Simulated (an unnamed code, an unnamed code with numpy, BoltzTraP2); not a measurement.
# CdCl2: polar coupling, polarons and model mobilities

Wanted: Fröhlich constants, polaron energies and a first estimate of mobilities in CdCl2. The cell was relaxed beforehand at this level; its volume lies 5.8 % over that of the starting entry.

Method: DFT PBEsol, scalar-relativistic, plane waves, PAW, in the unnamed code.

The database entry behind the starting cell has ideal inner coordinates that were not refined, so it need not match the best structure at ambient conditions.

## (1) Starting point

The structure is trigonal, space group R-3m (No. 166). Conventional cell: a = 3.820 Å, b = 3.820 Å, c = 18.687 Å, α = 90.00°, β = 90.00°, γ = 120.00°. Nearest to Cd lie 6 Cl at 2.63 Å. Cl has 3 Cd at 2.63 Å nearest. Farther neighbours and most contacts between anions are not listed.

## (2) Tight relaxation

The runs that follow take small differences, which need a base closer to rest than an ordinary relaxation gives.

File input.yaml:

```yaml
crystal:
  lattice:
    - [1.9100520271, 1.1027688736, 6.2288688317]
    - [-1.9100520271, 1.1027688736, 6.2288688317]
    - [0.0, -2.2055382823, 6.228868737]
  atoms:
    - { symbol: Cd, position: [1.0, 0.0, 0.0] }
    - { symbol: Cl, position: [0.2570025251, 0.2570025251, 0.2570025251] }
    - { symbol: Cl, position: [0.7429974749, 0.7429974749, 0.7429974749] }
kpoints:
  mp_grid: { grid: [9, 9, 9] }
hamiltonian:
  xc: pbesol
scf:
  occupations: { method: fixed }
output:
  forces: true
  stress: true
  eigenvalues: true
relax:
  adjacent_minimum: "off"
  f_tol: 0.001
  max_steps: 60
  cell: { stress_tol: 0.01 }
```

Command:

```console
> dft run input.yaml --threads 2 --pin off --max-ram 5120MiB --backend cpu --events-out ev --progress --plain --runs-dir out
```

Numbers of over 12 decimals in the logs are rounded to 6 here.

Output:

```text
[...]
F+E_penalty+E_count = -10308.94260273 eV   max|allowed force component| = 2.241e-5 eV/Å   (the final SCF, on the basis selected at the relaxed cell)
  cell:  # Å, volume = 79.0138 Å³
    - [1.910174, 1.102839, 6.251248]
    - [-1.910174, 1.102839, 6.251248]
    - [0, -2.205679, 6.251248]
  atoms:
    - { symbol: Cd, position: [1.0, 5.551115123125783e-17, -5.551115123125783e-17] }
    - { symbol: Cl, position: [0.257271, 0.257271, 0.257271] }
    - { symbol: Cl, position: [0.742729, 0.742729, 0.742729] }
[key lines of the parts left out:]
SCF converged after 5 iterations
Free energy (F): -10308.942603 eV
Fermi energy:    3.098498 eV
P = ⅓ Tr σ = -0.0002 GPa (-0.002 kbar)
```

Run time: 29 s. Hardware: 2 threads of Intel Xeon Platinum 8259CL at 2.50GHz (Skylake/Cascade Lake), shared host; peak memory 0.49 GiB; 55 s of CPU time.

The steps of the relaxation:

```csv
step,energy less that of the first step (eV),largest force component (eV/Å),pressure (GPa),volume (Å³)
1,0.0000,0.0002,0.01,78.72
2,0.0000,0.0004,0.01,78.78
3,0.0000,0.0003,0.00,78.85
4,0.0000,0.0004,-0.01,78.96
5,0.0000,0.0042,-0.02,78.98
6,0.0000,0.0002,0.00,78.97
7,0.0000,0.0000,0.00,79.01
8*,0.0000,0.0000,0.00,79.01
```

Relaxation steps marked * repeat the geometry before them on a plane-wave basis chosen anew for their cell, so energy and pressure can jump there. Relaxation step 5 was tried and not accepted.

Forces are held to the 12 operations that the run works with; a distortion that breaks them can't arise in this run.

```csv
"conventional cell, symmetrised",before,after,change
a (Å),3.820,3.820,+0.0 %
b (Å),3.820,3.820,+0.0 %
c (Å),18.687,18.754,+0.4 %
volume (Å³/atom),26.24,26.34,+0.4 %
```

The relaxed structure:

```
Cd Cl
1.0
     1.91017    1.10284    6.25125
    -1.91017    1.10284    6.25125
     0.00000   -2.20568    6.25125
Cd Cl
1 2
Direct
  0.00000 0.00000 0.00000
  0.25727 0.25727 0.25727
  0.74273 0.74273 0.74273
```

This step gave:

- free energy: -10308.9426 eV
- pressure: -2.21e-4 GPa
- energy per atom: -3436.3142 eV
- volume per atom: 26.34 Å³
- VBM k: 0.4444, 0.4444, 0.4444
- CBM k: 0, 0, 0
- gap on the ground-state mesh: 3.623 eV
- direct gap on the ground-state mesh: 3.667 eV

## (3) Effective masses

Central differences along 13 directions give the curvature at each extremum. Two step lengths are used, which the caption names.

File input.yaml:

```yaml
crystal:
  lattice:
    - [1.9101738638, 1.1028392155, 6.2512478698]
    - [-1.9101738638, 1.1028392155, 6.2512478698]
    - [0.0, -2.2056789679, 6.251247775]
  atoms:
    - { symbol: Cd, position: [1.0, 0.0, 0.0] }
    - { symbol: Cl, position: [0.2572714186, 0.2572714186, 0.2572714186] }
    - { symbol: Cl, position: [0.7427285814, 0.7427285814, 0.7427285814] }
kpoints:
  mp_grid: { grid: [9, 9, 9] }
hamiltonian:
  xc: pbesol
scf:
  occupations: { method: gaussian, width: 0.01 }
  n_extra_bands: 9
output:
  eigenvalues: true
  eigenstates:
    kpoints:
      - [0.0, 0.0, 0.0]
      - [0.002432109, -0.002432109, 0.0]
      - [0.001404179, 0.001404179, -0.002808358]
      - [0.007959336, 0.007959336, 0.007959336]
      - [0.002712665, -0.000726857, -0.001985809]
      - [0.000726857, -0.002712665, 0.001985809]
      - [0.007347861, 0.00390834, 0.0056281]
      - [-0.00390834, -0.007347861, -0.0056281]
      [... 151 more points cut here ...]
checkpoint:
  read: start.run
  write: ck
  compress: false
  write_wavefunctions: false
  write_every: 100000
```

Output:

```text
Warning: checkpoint.read: basis.xc_grid differs: saved 2, current 1 (points along each axis for each point of the dense box; where the key is left out runs that use forces, runs that use the stress, dielectric runs by a finite field, finite-displacement phonons, runs of phonons.displacement_patterns under a GGA or a meta-GGA, phonons by method: dfpt, dielectric runs by the response, runs on support functions, runs on [...]
[...]
--- Band table (eV; the first three rows and the last of 85) ---
  k-point 0: bands = [... 13 lower, 2.4884, 2.7501, 3.0541, 3.0541, 6.7215, 9.2374, 12.2105, 12.2105, ... 5 higher]
  k-point 1: bands = [... 13 lower, 2.3942, 2.6860, 2.8482, 3.0306, 7.1386, 9.6673, 11.5324, 12.4132, ... 5 higher]
  k-point 2: bands = [... 13 lower, 2.1292, 2.1409, 2.8066, 2.9932, 7.8933, 10.3066, 11.2020, 12.8345, ... 5 higher]
  k-point 84: bands = [... 13 lower, 2.2360, 2.3398, 2.8361, 3.0858, 7.7893, 9.6202, 11.9768, 12.5336, ... 5 higher]
[key lines of the parts left out:]
SCF converged after 2 iterations
Free energy (F): -10308.942607 eV
Fermi energy:    4.910008 eV
```

Wall time 7.4 s (2 threads); peak memory 0.47 GiB.

Numbers from this step:

```
gap                             : 3.622 eV
least direct gap at the extrema : 3.667 eV
```

Principal masses from central differences at 0.008 and 0.03 1/Å; none where several bands meet, where no mass tensor could be fitted or where the gap at the point is too small for a parabola. Band extrema:

```csv
band,point,k1,k2,k3,valleys in the zone,degeneracy,E - E_VBM (eV),direct gap there (eV),m1 (m_e),m2 (m_e),m3 (m_e),DOS mass of one valley (m_e),conductivity mass (m_e),non-parabolicity (1/eV)
conduction,Γ,0,0,0,1,1,3.622,3.667,0.366,0.366,0.476,0.399,0.396,-
valence,T,-0.5,-0.5,-0.5,1,2,0,4.462,-,-,-,-,-,-
valence,F,0,-0.5,-0.5,3,1,-0.021,4.652,0.783,4.59,8.54,3.13,1.86,-
```

The refined gap is 3.622 eV, within a few meV of the value on the ground-state mesh.

## (4) Deformation potentials

Levels of different cells share no zero. Differences between bands need none; single edges are taken against a deep semicore band.

This step: DFT PBEsol, scalar-relativistic, plane waves, PAW (unnamed code with numpy post-processing).

Numbers from this step:

```yaml
modulus_for_uniform_scaling_voigt: 16.1 GPa
conduction_volume_potential: -1.086 eV, from the deepest semicore band
valence_volume_potential: -1.207 eV, from the deepest semicore band
longitudinal_constants: 49.4, 49.4, 3.6 GPa, along x, y and z of the run's Cartesian frame, ions relaxed
effective_acoustic_potentials: 1.72, 1.52 eV, electrons and holes, as the scattering model takes them: the volume part, with a shear part where a uniaxial potential or b and d were obtained; below cubic symmetry the r.m.s. over the strain directions that were run, each counted once
bulk_modulus: 3.5 GPa
volume_deformation_potential_of_the_gap: 0.121 eV, dE_gap/dlnV
```

Central differences at +-0.005; hydro per unit volume strain; mean over a degenerate set; potential at the nuclei: smooth potential under a Gaussian of 0.2 Å, mean over atoms; neither reference gives absolute potentials. Deformation, by row:

```csv
strain,band,point,kx (Å⁻¹),ky (Å⁻¹),kz (Å⁻¹),"dE/d(strain), from the electrostatic potential at the nuclei (eV)",the same from the deepest semicore band (eV),lowest branch less the mean (eV),highest branch less the mean (eV)
hydro,conduction,Γ,0,0,0,-,-1.086,-,-
hydro,valence,T,0,0,-0.503,-,-1.207,0,0
xx,conduction,Γ,0,0,0,-,-2.177,-,-
xx,valence,T,0,0,-0.503,-,-1.703,-1.295,1.295
zz,conduction,Γ,0,0,0,-,1.09,-,-
zz,valence,T,0,0,-0.503,-,-0.231,0,0
```

One per cent more volume, by uniform scaling, moves the gap of 3.62 eV by +1 meV.

## (5) Linear response at Γ

Polar scattering is set by the two dielectric constants and the longitudinal optical modes, which linear response at the zone centre gives.

This step: DFT PBEsol, scalar-relativistic, plane waves, PAW (unnamed code).

input.yaml, the sections that differ from step 3:

```yaml
scf:
  occupations: { method: fixed }
output:
  eigenvalues: true
phonons:
  method: dfpt
  dielectric: true
  rigid_motions: translations
# crystal, kpoints, hamiltonian: as in step 3
# checkpoint: removed
```

Output:

```text
[...]
Crystal: 3 atoms, lattice volume = 79.014 Å³
Basis set: ecut = 420 eV, 1527 PW (Γ), exchange–correlation on 90×90×90 points (8 copies of the dense FFT grid, shifted against one another)
Bands: 21, of which v1, the nominal top of the filled ones, is band 17 counted from 1 (16 counted from 0)
Symmetry: 12 space group operations
k-points: 205 of 729 (irreducible under 2 space group operations, time reversal used)
[...]
optical modes at Γ + LO–TO along q̂ = [1.0000, 0.0000, 0.0000]:
      ω (cm⁻¹)  modes    IR ((D/Å)²/amu)
[...]
optical modes at Γ + LO–TO along q̂ = [0.0000, 1.0000, 0.0000]:
      ω (cm⁻¹)  modes    IR ((D/Å)²/amu)
[...]
optical modes at Γ + LO–TO along q̂ = [0.0000, 0.0000, 1.0000]:
      ω (cm⁻¹)  modes    IR ((D/Å)²/amu)
        125.26      2             0.0000
        151.91      2             7.3765
        216.84      1             0.0000
        231.04      1             0.9807
[key lines of the parts left out:]
SCF converged after 9 iterations
Free energy (F): -10308.942603 eV
Fermi energy:    3.098497 eV
```

Run time: 4.7 min. Hardware: 2 threads; peak memory 1.5 GiB.

This step gave:

```
point group : -3m
```

ε∞:

```
3.57 0.00 0.00
0.00 3.57 0.00
0.00 0.00 2.75
```

ε₀ (ions relaxed, fixed cell):

```
7.88 0.00 0.00
0.00 7.88 0.00
0.00 0.00 3.35
```

Born charge (rows field, columns displacement) (e), principal values of the symmetric part by kind of site:

```csv
atom,atoms with these values,low,middle,high,mean
Cd1,1,1.36,2.64,2.64,2.21
Cl2,2,-1.32,-1.32,-0.68,-1.11
```

In full for Cd1:

```
2.64 0.00 0.00
0.00 2.64 0.00
0.00 0.00 1.36
```

Transverse modes. Lines of the infrared spectrum (strongest = 100):

```csv
position (cm⁻¹),label,"IR intensity ((D/A)^2/amu), degenerate modes summed, relative"
125,Eg,0.0
152,Eu,100
209,A2u,13
217,A1g,0.0
```

No LO-TO term; unit eigenvectors of the mass-weighted matrix. Modes at Γ, with each element's share of the kinetic energy:

```csv
mode,frequency (cm⁻¹),symmetry,Cd %,Cl %
1,0.0,-,61,39
2,0.0,-,61,39
3,0.0,-,61,39
4,125.3,Eg,0,100
5,125.3,Eg,0,100
6,151.9,Eu,39,61
7,151.9,Eu,39,61
8,209.1,A2u,39,61
9,216.8,A1g,0,100
```

Displacements in mode 5 (125.3 cm⁻¹), the largest set to 1:
```
Cd1  0.00  0.00  0.00
Cl2 -1.00  0.30  0.00
Cl3  1.00 -0.30  0.00
```

Displacements in mode 8 (209.1 cm⁻¹), the largest set to 1:
```
Cd1  0.00  0.00  0.63
Cl2  0.00  0.00 -1.00
Cl3  0.00  0.00 -1.00
```

The ions raise the dielectric constant from 3.29 to 6.37, as means over the axes. At Γ itself the modes leave out the LO-TO term; with it the longitudinal polar modes lie above their transverse partners.

## (6) Polaron and mobility models

The masses and dielectric data now enter closed formulas: Feynman's polaron for polar coupling, and, with the potentials and the stiffness, relaxation times for acoustic, polar and impurity scattering.

This step: DFT PBEsol, scalar-relativistic, plane waves, PAW (unnamed code with numpy post-processing).

Parabolic valleys; elastic rates added, polar scattering with in-scattering (Rode's ladder). Electrons at 300 K, model:

```csv
n = N_ionised (cm^-3),mobility (cm²/Vs),|S| (uV/K),conductivity (S/cm),power factor (uW/cm K²)
1.00e15,51.6,952,0.00826,0.00749
1.00e16,50.9,755,0.0816,0.0465
1.00e17,47.9,562,0.768,0.243
1.00e18,41.2,378,6.6,0.941
1.00e19,36.6,199,58.7,2.32
1.00e20,36.9,66,591,2.58
```

Isotropic Froehlich model, one effective LO mode; binding, v, w, mass and radius near 0 K, while the mobility takes v and w at 300 K. Polarons, by row:

```csv
carrier,Froehlich alpha,alpha hw (meV),Feynman binding energy (meV),v,w,model mass v²/w² (band masses),radius (Å),Hellwarth mobility at 300 K (cm²/Vs)
electron,2.03,57.4,59.3,3.2,2.66,1.45,32,31.4
hole,10.2,287,395,13.1,1.19,122,1.76,0.0948
```

300 K, model. Mobility, electron, mobility against carriers:

```csv
carriers (cm^-3),"mobility, electron, mobility (cm²/Vs)"
1.0e15,51.6
1.0e16,50.9
1.0e17,47.9
1.0e18,41.2
1.0e19,36.6
1.0e20,36.9
```

Models at n = N_ionised = 1e16 cm^-3; no intervalley or optical deformation scattering. Table of electron mobility by temperature; values in cm²/Vs:

```csv
temperature (K),Hellwarth polaron,acoustic,polar optical,impurity,total
100,157,36600,690,4360,494
150,68.6,19900,192,6850,172
200,46.2,13000,98.9,9580,93.7
300,31.4,7060,52.1,15600,50.9
400,25.7,4580,38.7,22200,38.1
500,22.5,3280,32.5,29300,32
700,19,1980,26.4,44800,25.8
```

Models at n = N_ionised = 1e16 cm^-3; no intervalley or optical deformation scattering. The hole mobility, Hellwarth polaron by temperature:

```csv
temperature (K),"hole mobility, Hellwarth polaron (cm²/Vs)"
100,1.98
150,0.433
200,0.186
300,0.0948
400,0.0847
500,0.0888
700,0.104
```

Formulas: α = (e²/4πε₀ħ)(1/ε∞ − 1/ε₀)√(m/2ħω) with the density-of-states mass of one valley; Feynman's variational v and w at temperature (Ōsaka), with Hellwarth's mobility on the conductivity mass; acoustic rate ∝ D² kT g(E)/C; Brooks–Herring impurities; elastic rates added at each energy, and the polar term solved with its in-scattering on Rode's ladder of energies E ± ħω; hydrogenic level 13.6 eV · m/ε₀² on the conductivity mass. The relaxation-time rows were computed again from the same inputs, since a first pass had left out the in-scattering and read low.

The models took:

| Item | Value |
| --- | --- |
| masses from | DFT PBEsol, scalar-relativistic, plane waves, PAW  |
| coupling from | DFT PBEsol, scalar-relativistic, plane waves, PAW  |
| ε∞ | 3.295  |
| ε static | 6.373  |
| LO energy | 28.21 meV, effective (Hellwarth-Biaggio B) |
| longitudinal modulus | 34.1 GPa |
| potential reference | deepest semicore band  |
| electron DOS mass | 0.399 m_e, one valley and band |
| electron conductivity mass | 0.396 m_e |
| electron valleys or bands | 1  |
| electron deformation potential | 1.72 eV (0.5 at least) |
| hole DOS mass | 10 m_e, one valley and band |
| hole conductivity mass | 2.91 m_e |
| hole valleys or bands | 2  |

## (7) Outcome

| Quantity | Value |
| --- | --- |
| electron polaron | α = 2.03, binding 59.3 meV, Hellwarth mobility (polar modes) 31.4 cm²/Vs at 300 K |
| hole polaron | α = 10.2, binding 395 meV, Hellwarth mobility (polar modes) 0.0948 cm²/Vs at 300 K |
| electron mobility, model, 300 K, 1e17 cm⁻³ | 47.9 cm²/Vs |

**Reading.** The relaxation-time mobilities include in-scattering, computed again from the inputs after a first pass without it. The electron couples with intermediate strength. The hole couples strongly (α over 6): the continuum model fails near the lattice spacing, and a small polaron is likely. No relaxation-time mobility is given for the hole: its polar coupling is too strong for a scattering picture. The continuum model cannot tell whether a carrier traps itself on a few atoms, as holes do in many halides and oxides. The polaron radius of the hole lies under the size of the cell, where the continuum picture fails. Two models stand side by side: the polaron model dresses the carrier and counts polar modes alone, while the relaxation-time model keeps the bare mass and adds acoustic and impurity scattering, so their mobilities need not agree. Hellwarth's formula also reads low where kT is well under the phonon energy, by about 3kT/2ħω. For electrons at 300 K and 1e16 cm⁻³ the polar optical scattering limits the model's mobility. These are closed-form models on parabolic, isotropic bands, good for trends. They leave out intervalley, optical deformation and piezoelectric scattering, so where polar coupling is weak the mobilities can be several times too high, for holes up to ten times. Semilocal functionals usually give gaps that are too small, and light masses that are too light along with them. Spin–orbit coupling is left out, which can shift and split bands of the heavier elements. If the crystal is layered, the relaxed spacing and all that follows from it lack the dispersion forces that bind the layers.

[Launcher and loader lines and one remark on files are left out of these logs.]

[Logs are printed without paths, hosts, clocks, repeated set-up lines and the standing remarks that a program may print on its own settings, such as how far it seeks lower states.]

[Hosts, paths, dates, database ids (printed as entryN), source tags and the programs' standing remarks are cut or masked in the printed files.]
